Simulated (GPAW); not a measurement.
# O K ELNES/XANES of CoBiO3 (P4mm) from DFT, part 2 of 2

What does one-electron theory with a core hole give for the O K edge of CoBiO3 (P4mm)?

GPAW 26.7.0; X-ray absorption from dipole matrix elements to empty bands, plane-wave PAW LDA+U.

So far. Step 4 (Spectrum without a core hole, O atom 7): Main maxima below 24 eV (height): 1.2 eV (1.72), 4.0 eV (2.69), 12.6 eV (1.48) and 19.2 eV (1.02). 

### 6. Spectrum with FCH, O atom 5

The holes are 5.3 Å apart. In GPAW the data set carries the hole's charge, so charge=0 means a charged cell and charge=-1 a neutral one. The excited electron is left out and a uniform background balances the charge. After the field has converged, empty bands are computed with the density fixed and the dipole matrix elements are summed.

Input file xas.py:

```python
import numpy as np
from ase import Atoms
from ase.parallel import parprint, paropen
from gpaw import GPAW, PW, FermiDirac, Mixer, MixerDif, setup_paths
from gpaw.test import gen
setup_paths.insert(0, '.')
gen('O', name='fch1s', xcname='LDA', corehole=(1, 0, 1), write_xml=True)
from gpaw.mpi import world
world.barrier()

atoms = Atoms('Bi2Co2O6',
    cell=[[-3.72444395, -3.72444395, 0],
     [-3.72444395, 3.72444395, 0],
     [0, -3.72444395, -4.02083227]],
    scaled_positions=[[0.02547767, 0.97452233, 0.94904467],
     [0.52547766, 0.47452233, 0.94904467],
     [0.81140328, 0.68859672, 0.37719344],
     [0.31140328, 0.18859672, 0.37719344],
     [0.09804243, 0.90195757, 0.30391513],
     [0.59804243, 0.40195757, 0.30391513],
     [0.58128616, 0.91871384, 0.83742769],
     [0.08128616, 0.41871384, 0.83742769],
     [0.09804243, 0.40195757, 0.30391513],
     [0.59804243, 0.90195757, 0.30391513]],
    magmoms=[0.0, 0.0, 3.0, -3.0, 0.0, 0.0, 0.0, 0.0, 0.0, 0.0],
    pbc=True)
atoms.calc = calc = GPAW(legacy_gpaw=True, mode=PW(500, force_complex_dtype=True), xc='LDA', setups={'Co': ':d,5', 4: 'fch1s'},
    kpts={'size': (3, 3, 3), 'gamma': True}, occupations=FermiDirac(0.02),
    charge=0, mixer=MixerDif(0.05, 8, 50), maxiter=150,
    convergence={'density': 0.0001, 'eigenstates': 1e-6}, txt='scf.txt')
energy = atoms.get_potential_energy() + calc.get_reference_energy()
ef = calc.get_fermi_level()
out = dict(energy=energy, fermi=ef, forces=atoms.get_forces().tolist(), magmoms=atoms.get_magnetic_moments().tolist())
parprint(f'all-electron energy {energy:.4f} eV, Fermi level {ef:.4f} eV')
ev = np.array([[calc.get_eigenvalues(k, s) for k in range(len(calc.get_ibz_k_points()))] for s in range(calc.get_number_of_spins())])
out['homo'], out['lumo'], out['counts'] = ev[ev < ef].max(), ev[ev > ef].min(), sorted(set((ev < ef).sum((0, 2)).tolist()))
out['filled'] = (ev[:, 0] < ef).sum(1).tolist()

from ase.units import Ha
from gpaw.xas import dipole_matrix_elements
nb = int(calc.get_number_of_electrons() / 2) + 79
top, nb = nb, nb + 8 + nb // 12
nscf = calc.fixed_density(kpts={'size': (4, 4, 4), 'gamma': True}, nbands=nb,
    convergence={'bands': top, 'eigenstates': 5e-3}, maxiter=60, txt='nscf.txt')
cell = atoms.cell.array
ops = [cell.T @ U.T @ np.linalg.inv(cell.T) for U in nscf.wfs.kd.symmetry.op_scc]
filled = [42, 42]  # bands filled in the ground state, by spin
E = np.arange(-6, 34, 0.1)
fwhm = np.interp(E, [4, 25], [0.9, 3.5])
Y, X, zero, highest = 0, 0, 1e9, 1e9
for spin in range(nscf.get_number_of_spins()):
    wfs = nscf.wfs
    mine = wfs.bd.get_slice()  # this rank's bands
    A = dipole_matrix_elements(wfs.setups[4])
    eps = np.zeros((wfs.kd.nibzkpts, nb))
    d = np.zeros((3, A.shape[1], wfs.kd.nibzkpts, nb), complex)
    for kpt in wfs.kpt_u:
        if kpt.s == spin and 4 in kpt.P_ani:
            eps[kpt.k, mine] = kpt.eps_n * Ha
            d[:, :, kpt.k, mine] = (kpt.weight * wfs.nspins / 2) ** 0.5 * np.inner(A, kpt.P_ani[4])
    world.sum(eps)
    world.sum(d)
    T = np.einsum('amkn,bmkn->abkn', d, d.conj()).real
    T = sum(np.einsum('ai,ijkn,bj->abkn', R, T, R) for R in ops) / len(ops)
    empty = np.ones_like(eps, bool) & (np.arange(nb) >= filled[spin])
    zero, highest = min(zero, eps[empty].min()), min(highest, eps[:, top - 1].min())
    lines = [(eps, T, empty)] if spin == 0 else lines + [(eps, T, empty)]
for eps, T, empty in lines:
    f = np.einsum('aakn->akn', T).reshape(3, -1)
    x = eps.ravel() - zero
    w = np.interp(x, E, fwhm) / 2.35482
    g = np.exp(-0.5 * ((E[:, None] - x) / w) ** 2) / (w * (2 * np.pi) ** 0.5)
    Y = Y + (f * empty.ravel()) @ g.T
    X = X + (f * ~empty.ravel()) @ g.T
out.update(E=E.round(2).tolist(), xas=Y.tolist(), xes=X.tolist(), zero=zero, valid=highest - zero, nk=len(eps), nb=nb)
for i in range(0, len(E), 10):
    parprint(f'{E[i]:7.2f}', *(f'{v:10.3e}' for v in Y[:, i]))
import json
with paropen('out.json', 'w') as f:
    json.dump(out, f)
```

On the command line:

```console
OMP_NUM_THREADS=1 mpirun -n 4 gpaw python xas.py
```

Wall time 2.4 min (4 MPI ranks of Intel Xeon Platinum 8488C (Sapphire Rapids), shared host); peak memory 0.55 GiB.

The O K spectrum, O atom 5, full core hole (charged cell) (energy from the lowest empty level; intensity scaled to a mean of 1 over the first 20 eV; polarised curves are means over the symmetry-equivalent atoms):

| E (eV) | isotropic | ε ⊥ c | ε ∥ c |
| --- | --- | --- | --- |
| -2.0 | 0.00 | 0.00 | 0.00 |
| -1.4 | 0.00 | 0.00 | 0.00 |
| -0.8 | 0.00 | 0.00 | 0.01 |
| -0.2 | 0.11 | 0.05 | 0.23 |
| 0.4 | 0.53 | 0.28 | 1.04 |
| 1.0 | 0.70 | 0.67 | 0.75 |
| 1.6 | 0.98 | 1.03 | 0.88 |
| 2.2 | 1.89 | 1.97 | 1.74 |
| 2.8 | 2.82 | 2.87 | 2.71 |
| 3.4 | 1.52 | 1.46 | 1.65 |
| 4.0 | 0.68 | 0.66 | 0.73 |
| 4.6 | 0.32 | 0.28 | 0.41 |
| 5.2 | 0.08 | 0.06 | 0.11 |
| 5.8 | 0.01 | 0.01 | 0.01 |
| 6.4 | 0.01 | 0.01 | 0.02 |
| 7.0 | 0.07 | 0.06 | 0.09 |
| 7.6 | 0.24 | 0.22 | 0.27 |
| 8.2 | 0.59 | 0.60 | 0.57 |
| 8.8 | 1.24 | 1.36 | 1.01 |
| 9.4 | 1.91 | 2.16 | 1.40 |
| 10.0 | 2.02 | 2.29 | 1.48 |
| 10.6 | 1.72 | 1.83 | 1.52 |
| 11.2 | 1.62 | 1.60 | 1.66 |
| 11.8 | 1.77 | 1.85 | 1.61 |
| 12.4 | 1.78 | 2.03 | 1.28 |
| 13.0 | 1.47 | 1.74 | 0.92 |
| 13.6 | 1.06 | 1.23 | 0.74 |
| 14.2 | 0.79 | 0.84 | 0.70 |
| 14.8 | 0.66 | 0.64 | 0.71 |
| 15.4 | 0.61 | 0.57 | 0.70 |
| 16.0 | 0.64 | 0.60 | 0.71 |
| 16.6 | 0.73 | 0.71 | 0.77 |
| 17.2 | 0.86 | 0.86 | 0.85 |
| 17.8 | 0.95 | 0.96 | 0.91 |
| 18.4 | 0.96 | 0.98 | 0.92 |
| 19.0 | 0.93 | 0.95 | 0.90 |
| 19.6 | 0.92 | 0.94 | 0.87 |
| 20.2 | 0.91 | 0.95 | 0.81 |
| 20.8 | 0.87 | 0.94 | 0.73 |
| 21.4 | 0.79 | 0.87 | 0.63 |
| 22.0 | 0.68 | 0.75 | 0.56 |
| 22.6 | 0.58 | 0.61 | 0.52 |
| 23.2 | 0.50 | 0.50 | 0.51 |
| 23.8 | 0.46 | 0.43 | 0.52 |
| 24.4 | 0.45 | 0.40 | 0.55 |
| 25.0 | 0.46 | 0.39 | 0.59 |
| 25.6 | 0.48 | 0.40 | 0.63 |
| 26.2 | 0.51 | 0.42 | 0.69 |
| 26.8 | 0.55 | 0.44 | 0.77 |
| 27.4 | 0.60 | 0.47 | 0.86 |
| 28.0 | 0.64 | 0.49 | 0.94 |
| 28.6 | 0.67 | 0.51 | 0.99 |
| 29.2 | 0.68 | 0.52 | 1.01 |
| 29.8 | 0.68 | 0.53 | 0.99 |
| 30.4 | 0.69 | 0.56 | 0.97 |
| 31.0 | 0.72 | 0.60 | 0.96 |
| 31.6 | 0.77 | 0.67 | 0.97 |

Main maxima below 24 eV (height): 2.7 eV (2.82), 9.8 eV (2.05), 12.1 eV (1.81) and 18.2 eV (0.96). 

The hole costs E(hole) − E(ground) = 515.53 eV, and the lowest empty level of the hole cell on the spectrum's mesh lies at 9.28 eV, which puts the zero at 524.81 eV.

### 7. Spectrum with FCH, O atom 7

The holes are 5.3 Å apart. The excited electron is left out and a uniform background balances the charge. After the field has converged, empty bands are computed with the density fixed and the dipole matrix elements are summed.

Edit xas.py of step 6 so:

```diff
@@ -26,3 +26,3 @@
     pbc=True)
-atoms.calc = calc = GPAW(legacy_gpaw=True, mode=PW(500, force_complex_dtype=True), xc='LDA', setups={'Co': ':d,5', 4: 'fch1s'},
+atoms.calc = calc = GPAW(legacy_gpaw=True, mode=PW(500, force_complex_dtype=True), xc='LDA', setups={'Co': ':d,5', 6: 'fch1s'},
     kpts={'size': (3, 3, 3), 'gamma': True}, occupations=FermiDirac(0.02),
@@ -53,3 +53,3 @@
     mine = wfs.bd.get_slice()  # this rank's bands
-    A = dipole_matrix_elements(wfs.setups[4])
+    A = dipole_matrix_elements(wfs.setups[6])
     eps = np.zeros((wfs.kd.nibzkpts, nb))
@@ -57,5 +57,5 @@
     for kpt in wfs.kpt_u:
-        if kpt.s == spin and 4 in kpt.P_ani:
+        if kpt.s == spin and 6 in kpt.P_ani:
             eps[kpt.k, mine] = kpt.eps_n * Ha
-            d[:, :, kpt.k, mine] = (kpt.weight * wfs.nspins / 2) ** 0.5 * np.inner(A, kpt.P_ani[4])
+            d[:, :, kpt.k, mine] = (kpt.weight * wfs.nspins / 2) ** 0.5 * np.inner(A, kpt.P_ani[6])
     world.sum(eps)
```

Run time: 2.2 min. Hardware: 4 MPI ranks; peak memory 0.26 GiB.

The iterations didn't settle within their limit, so this step gives no result.

### 8. Spectrum with HCH, O atom 5

The holes are 5.3 Å apart. The data set carries half a charge, which charge=0 leaves uncompensated but for the background. Half a hole is Slater's transition state, a compromise that weakens the attraction. After the field has converged, empty bands are computed with the density fixed and the dipole matrix elements are summed.

Changed against the first core-hole run: core hole from full to half.

Edit xas.py of step 7 so:

```diff
@@ -6,3 +6,3 @@
 setup_paths.insert(0, '.')
-gen('O', name='fch1s', xcname='LDA', corehole=(1, 0, 1), write_xml=True)
+gen('O', name='hch1s', xcname='LDA', corehole=(1, 0, 0.5), write_xml=True)
 from gpaw.mpi import world
@@ -26,3 +26,3 @@
     pbc=True)
-atoms.calc = calc = GPAW(legacy_gpaw=True, mode=PW(500, force_complex_dtype=True), xc='LDA', setups={'Co': ':d,5', 6: 'fch1s'},
+atoms.calc = calc = GPAW(legacy_gpaw=True, mode=PW(500, force_complex_dtype=True), xc='LDA', setups={'Co': ':d,5', 4: 'hch1s'},
     kpts={'size': (3, 3, 3), 'gamma': True}, occupations=FermiDirac(0.02),
@@ -53,3 +53,3 @@
     mine = wfs.bd.get_slice()  # this rank's bands
-    A = dipole_matrix_elements(wfs.setups[6])
+    A = dipole_matrix_elements(wfs.setups[4])
     eps = np.zeros((wfs.kd.nibzkpts, nb))
@@ -57,5 +57,5 @@
     for kpt in wfs.kpt_u:
-        if kpt.s == spin and 6 in kpt.P_ani:
+        if kpt.s == spin and 4 in kpt.P_ani:
             eps[kpt.k, mine] = kpt.eps_n * Ha
-            d[:, :, kpt.k, mine] = (kpt.weight * wfs.nspins / 2) ** 0.5 * np.inner(A, kpt.P_ani[6])
+            d[:, :, kpt.k, mine] = (kpt.weight * wfs.nspins / 2) ** 0.5 * np.inner(A, kpt.P_ani[4])
     world.sum(eps)
```

Run time: 2.5 min. Hardware: 4 MPI ranks; peak memory 0.56 GiB.

| E (eV) | first run | this run |
| --- | --- | --- |
| -2.0 | 0.00 | 0.00 |
| -1.0 | 0.00 | 0.00 |
| 0.0 | 0.23 | 0.24 |
| 1.0 | 0.70 | 0.75 |
| 2.0 | 1.46 | 1.16 |
| 3.0 | 2.55 | 3.05 |
| 4.0 | 0.68 | 1.26 |
| 5.0 | 0.14 | 0.21 |
| 6.0 | 0.00 | 0.00 |
| 7.0 | 0.07 | 0.02 |
| 8.0 | 0.45 | 0.23 |
| 9.0 | 1.49 | 0.94 |
| 10.0 | 2.02 | 1.65 |
| 11.0 | 1.62 | 1.53 |
| 12.0 | 1.81 | 1.82 |
| 13.0 | 1.47 | 1.73 |
| 14.0 | 0.86 | 1.06 |
| 15.0 | 0.64 | 0.70 |
| 16.0 | 0.64 | 0.62 |
| 17.0 | 0.82 | 0.75 |
| 18.0 | 0.96 | 0.91 |
| 19.0 | 0.93 | 0.91 |
| 20.0 | 0.91 | 0.89 |
| 21.0 | 0.85 | 0.84 |
| 22.0 | 0.68 | 0.70 |
| 23.0 | 0.52 | 0.54 |
| 24.0 | 0.45 | 0.46 |
| 25.0 | 0.46 | 0.44 |
| 26.0 | 0.50 | 0.46 |
| 27.0 | 0.57 | 0.51 |
| 28.0 | 0.64 | 0.56 |
| 29.0 | 0.68 | 0.59 |
| 30.0 | 0.69 | 0.59 |
| 31.0 | 0.72 | 0.61 |
| 32.0 | 0.81 | 0.69 |

Against the first run the r.m.s. difference is 22 %. A shift of +0.4 eV leaves 14 %. The highest intensity below 16 eV goes from 2.7 eV (2.82) to 3.0 eV (3.05).

### 9. With and without the hole

Both curves are counted from their own zero, so only the shift of weight within the empty states shows.

| E (eV) | no hole | FCH |
| --- | --- | --- |
| -2.0 | 0.00 | 0.00 |
| -1.0 | 0.00 | 0.00 |
| 0.0 | 0.25 | 0.23 |
| 1.0 | 0.82 | 0.70 |
| 2.0 | 0.96 | 1.46 |
| 3.0 | 2.62 | 2.55 |
| 4.0 | 2.26 | 0.68 |
| 5.0 | 0.49 | 0.14 |
| 6.0 | 0.01 | 0.00 |
| 7.0 | 0.01 | 0.07 |
| 8.0 | 0.13 | 0.45 |
| 9.0 | 0.61 | 1.49 |
| 10.0 | 1.23 | 2.02 |
| 11.0 | 1.29 | 1.62 |
| 12.0 | 1.66 | 1.81 |
| 13.0 | 1.89 | 1.47 |
| 14.0 | 1.31 | 0.86 |
| 15.0 | 0.80 | 0.64 |
| 16.0 | 0.64 | 0.64 |
| 17.0 | 0.71 | 0.82 |
| 18.0 | 0.86 | 0.96 |
| 19.0 | 0.90 | 0.93 |
| 20.0 | 0.87 | 0.91 |
| 21.0 | 0.83 | 0.85 |
| 22.0 | 0.71 | 0.68 |
| 23.0 | 0.56 | 0.52 |
| 24.0 | 0.47 | 0.45 |
| 25.0 | 0.44 | 0.46 |
| 26.0 | 0.44 | 0.50 |
| 27.0 | 0.47 | 0.57 |
| 28.0 | 0.51 | 0.64 |
| 29.0 | 0.53 | 0.68 |
| 30.0 | 0.53 | 0.69 |
| 31.0 | 0.54 | 0.72 |
| 32.0 | 0.60 | 0.81 |

With each curve scaled to its own mean, the area from −2 to 6 eV with the hole is 5.8 against 7.5, and the centre of weight from −1 to 20 eV moves by +0.3 eV (first and strongest maxima below 20 eV: 3.4 eV (2.96), 12.8 eV (1.92) and 18.7 eV (0.90) without the hole, 2.7 eV (2.82), 9.8 eV (2.05) and 12.1 eV (1.81) with it): the weight at the onset falls, probably as the absorber's own filled states drop away from the neighbours' empty ones and mix less with them.

### 10. Runs not followed above

These runs aren't followed: redraws of a spectrum that repeat one shown, runs with a planted fault or a state judged unsound, or a program's part that gave no sound spectrum.

| program | step | status | elapsed |
| --- | --- | --- | --- |
| GPAW | spectrum with FCH | converged | 2.4 min |

### 11. Results

| Quantity | Value |
| --- | --- |
| absorber and edge | O K, atom 5 of the ground-state input (counted from 1) |
| surroundings | 2 Co at 1.89 Å and 2 Bi at 2.35 Å (4-fold, site symmetry 2mm) |
| highest intensity below 16 eV | 2.7 eV above the zero, height 2.82 |
| photon energy of the zero (spin-polarised hole, raw) | 524.8 eV (LDA puts this hole about 4 eV below PBE, itself good to a few eV) |

The O K edge of atom 5, with 2 Co at 1.89 Å and 2 Bi at 2.35 Å (4-fold, site symmetry 2mm), has its highest intensity of the first 16 eV at 2.7 eV above the zero, near 528 eV in photon energy (LDA puts this hole about 4 eV below PBE, itself good to a few eV), 2.8 times the mean level of the first 20 eV (Gaussian full width 0.9 eV up to 4 eV, rising linearly to 3.5 eV at 25 eV). With each curve scaled to its own mean, the area from −2 to 6 eV with the hole is 5.8 against 7.5, and the centre of weight from −1 to 20 eV moves by +0.3 eV (first and strongest maxima below 20 eV: 3.4 eV (2.96), 12.8 eV (1.92) and 18.7 eV (0.90) without the hole, 2.7 eV (2.82), 9.8 eV (2.05) and 12.1 eV (1.81) with it): the weight at the onset falls, probably as the absorber's own filled states drop away from the neighbours' empty ones and mix less with them. Changing the core hole from full to half alters the shape by 22 % r.m.s., a modest effect on the whole. At the O K edge of atom 5 polarisation matters most near 9.8 eV, where the curves differ by 0.9 on this scale. The hole lies in one spin channel, while the script sums the empty states of both and takes the lower zero; where the two channels are split, this blurs and shifts the curve. The crystal has 2 inequivalent O sites and not all are shown here, while a measurement adds them all. The spins start antiferromagnetically in a simple order, which needn't be the measured one; gap and edge can depend on it. The holes are only 5.3 Å apart, so the shape is probably not converged with cell size; no larger cell was run here. The mesh is coarse (0.39 Å⁻¹ between points), so small maxima may be mesh ripples. The structure is a computed Materials Project entry and may be a hypothetical form.

[Logs are printed without paths, hosts, clocks, repeated set-up lines and the standing remarks that a program may print on its own settings, such as how far it seeks lower states.]

[Hosts, paths, dates, database ids (printed as entryN), source tags and the programs' standing remarks are cut or masked in the printed files.]

[Lists of maxima count a maximum above −3 eV only where it reaches 4 % of the highest in the window and stands out from its surroundings by 2 % of it (1.5 % where it reaches 55 %); shoulders and weaker maxima are passed over, and of the rest the first, up to two pre-edge ones and the few strongest are named.]
